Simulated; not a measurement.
# Y_Hf in HfO2 (P2_1/c), charge +1, part 2 of 2

Aim: the structure, spin and electronic states of Y_Hf in HfO2 (P2_1/c) with charge +1. The model is a cell of 96 host atoms with 1 Hf taken out and 1 Y put in.

Plane-wave PAW DFT, r2SCAN; relaxation and single points of a defect supercell at fixed charge in a uniform background.

So far: The structure; Relaxation, r2SCAN.

## (3) Single point

Level of this step: plane-wave PAW DFT, r2SCAN; single point of a charged defect supercell on the structure relaxed with r2SCAN; PAW set soft_1.

The relaxed structure is kept and the sampling changed to a 2×2×2 shifted mesh. This run also reports how far each state near the gap is spread.

The sampling is now a 2×2×2 shifted mesh.

The input, qp1.point/input.yaml:

```yaml
crystal:
  checkpoint: "../qp1.relax.run"
  host: checkpoint
total_charge: 1
basis:
  ecutwfc: 500
  xc_grid: 2
hamiltonian:
  xc: r2scan
  pseudopotentials: { kind: paw, paw: { folder: soft_1 } }
kpoints:
  mp_grid: { grid: [2, 2, 2], shift: [0.5, 0.5, 0.5] }
scf:
  occupations: { method: fermi_dirac, width: 0.01 }
  max_iter: 80
output:
  forces: true
  eigenvalues: true
  charged_corrections:
    epsilon: [[5.04, 0.0, 0.14], [0.0, 5.06, 0.0], [0.14, 0.0, 4.74]]
    static_epsilon: [[21.35, 0.0, 1.58], [0.0, 19.46, 0.0], [1.58, 0.0, 15.71]]
    defect_position: [0.638089, 0.520914, 0.604131]
  eigenstates: { localisation: true }
  populations: true
  band_densities: [{ bands: [v1, v1] }, { bands: [c1, c1] }]
  write_density: true
  write_potential: true
  volumetric_format: npy
checkpoint:
  read: "../qp1.relax.run"
  write: "../qp1.point.run"
  compress: false
  write_wavefunctions: false
  write_every: 100000
```

Started as:

```
$ dft run input.yaml --threads 32 --pin off --max-ram 56524MiB --backend cuda --events-out ev --progress --plain --runs-dir out --max-vram 78GiB
```

Numbers of over 12 decimals in the logs are rounded to 6 here.

The log of the run:

```text
[...]
crystal.checkpoint: the structure is that of <dir>, a `relax` run, at its step 6: its result, under r2scan at a charge of 1 e; 96 atoms read, 0 with a starting moment; crystal.structure_sha256 for this input is
[...]
Crystal: 96 atoms, lattice volume = 1107.655 Å³
Basis set: ecut = 500 eV, 28081 PW (Γ), exchange–correlation on 150×160×160 points (8 copies of the dense FFT grid, shifted against one another)
Bands: 720, of which v1, the nominal top of the filled ones, is band 600 counted from 1 (599 counted from 0)
Symmetry: 1 space group operations
[...]
k-points: 4 of 8 (time reversal used)
[...]
Stability of the state it starts from, as read at its close in the unpolarized treatment: not read negative (Ritz values of 1 − χ₀K, real part plus size of imaginary part, from 1.0 to 1.3, by its mixing steps under no symmetry)
[...]
iter 1 solved again at ethr=1.27e-6 eV; its pass at ethr=3.10e-3 eV (dr2=1.52e-2 eV) is discarded
[...]
SCF iter   6: F=—  HF=-528204.454997 eV  |F-HF|=—  |Δ(HF+E_count)|=   1.85e-5  Δρ=7.31e-5  dr2=7.16e-5  dr2_τ=2.13e-6  ethr=2.50e-8  ⟨swp⟩=2.0  Hψ=5196  notcnv=0
[...]
SCF 1 converged in 14 iterations: F = -528204.461589 eV  dr2 = 7.98e-8
[...]
SCF converged after 14 iterations
[...]
--- Löwdin populations: 96 sites ---
  site symbol       q [e]
     0     Hf     24.4909
     1     Hf     24.4911
  [... 19 atoms left out ...]
    21      O      6.6424
  [... 30 atoms left out ...]
    52      O      6.6974
  [... 14 atoms left out ...]
    67      O      6.7000
  [... 15 atoms left out ...]
    83      O      6.6377
  [... 2 atoms left out ...]
    86     Hf     24.4791
    87      Y      9.8631
  [... 1 atom left out ...]
    89      O      6.7080
    90      O      6.7081
  [... 1 atom left out ...]
    92      O      6.6347
  [... 3 atoms left out ...]
  spilling = 0.002662 (of n_electrons = 1200.000000)
--- Band densities, each state counted as filled ---
  window                                       electrons  max residual (eV)  cut levels
  bands: [v1, v1]                               2.000000             4.3e-9           0
  bands: [c1, c1]                               2.000000             2.2e-8           0
```

The job ended after 7.5 s (1 × NVIDIA GB200 with 32 threads of Arm Neoverse V2, shared host; peak memory 3.9 GiB).

Under r2SCAN at a 2×2×2 shifted mesh the largest force component on this structure is 0.03 eV/Å.

States next to the filling edge at the first k-point, on the run's own zero (eigenstates.tsv). The participation number counts the atoms that a state is spread over, of 96; bands count from 0.

```csv
spin,band,energy (eV),occupation,participation,largest share on,share
both,595,12.036,2.00,41.7,O93,0.07
both,596,12.046,2.00,46.5,O83,0.04
both,597,12.145,2.00,42.0,O22,0.07
both,598,12.154,2.00,41.0,O84,0.05
both,599,12.336,1.84,34.4,O71,0.04
both,600,12.377,0.34,35.7,O84,0.05
both,601,17.327,0.00,55.5,Hf28,0.04
both,602,17.385,0.00,58.2,Hf16,0.04
both,603,17.503,0.00,63.7,Hf2,0.03
both,604,17.644,0.00,56.7,Hf85,0.04
both,605,17.672,0.00,63.8,Hf28,0.04
```

Valence electrons by atom (Löwdin), nearest atoms first, with the excess over far atoms of the same element, which can also hold differences between inequivalent host sites (the log counts sites from 0):

```csv
atom,distance from the centre (Å),electrons,excess
Y88,0.05,9.863,-
O93,2.14,6.635,-0.055
O22,2.17,6.642,-0.047
O84,2.26,6.638,-0.052
O91,2.27,6.708,0.018
O68,2.27,6.700,0.010
O90,2.34,6.708,0.018
O53,2.34,6.697,0.008
```

From the caveats of place-levels on the r2SCAN run of this state at a 2×2×2 shifted mesh, each cut to its opening words:

- charge +1: it parts from the run at its places by a charge that spreads by about 4.8 Å along one vector (1.8 Å or more is wide), by its potential at epsilon [[5.04, 0, [...]
- charge +1: its displacements don't fall off away from the defect: farther atoms stand 0.013 Å off the host's places

## (4) What came out

```
charge                                                                 : +1
total moment                                                           : none, the run has no spin polarisation
energy over the lowest state of this charge, uncorrected               : 0.09 eV
energy gained in the first finished relaxation of this state as set up : 3.22 eV, from the randomly displaced start
largest displacement from the ideal sites                              : 0.14 Å
neighbours of Y88                                                      : O 2.16, O 2.18, O 2.23, O 2.29, O 2.29, O 2.31, O 2.34 Å
move of Y88 off its site                                               : 0.05 Å
states at the filling edge                                             : filled in part
```

At charge +1 the cell relaxes by 3.22 eV from its start (a figure that depends in part on that start) in its first finished relaxation; after the last one (r2SCAN) atoms stand up to 0.14 Å from the ideal sites. place-levels (r2SCAN) holds charge +1 at 2 μB (lowest) and 0 μB (0.09 eV over the lowest), and puts (+1/0) at -0.04 eV (with band filling) above the valence top, with a gap of 4.60 eV. Another run of this charge, with another spin or start, lies 0.09 eV lower under r2SCAN at a 2×2×2 shifted mesh, a margin that sampling or further relaxation can turn. The energy fell by 3.223 eV from the randomly displaced start; against the sites as typed, O68 ends farthest off, by 0.14 Å, once the mean shift is taken out. Under r2SCAN at a 2×2×2 shifted mesh, some levels at the filling edge are filled in part, under a smearing of 0.01 eV. What this leaves open: r2SCAN makes the gap too small and tends to spread out bound carriers; spin–orbit coupling, which can matter with heavy atoms, is left out.

[Logs are printed without paths, hosts, clocks, repeated set-up lines and the standing remarks that a program may print on its own settings, such as how far it seeks lower states.]

[Hosts, paths, dates, database ids (printed as entryN), source tags and the programs' standing remarks are cut or masked in the printed files.]

[A defect's name tells the site on which it was built; relaxed atoms can leave that site.]

[For some hosts the program warned that the k-mesh of the response run may be too coarse for force constants and the static dielectric constant; such warnings are not shown here.]
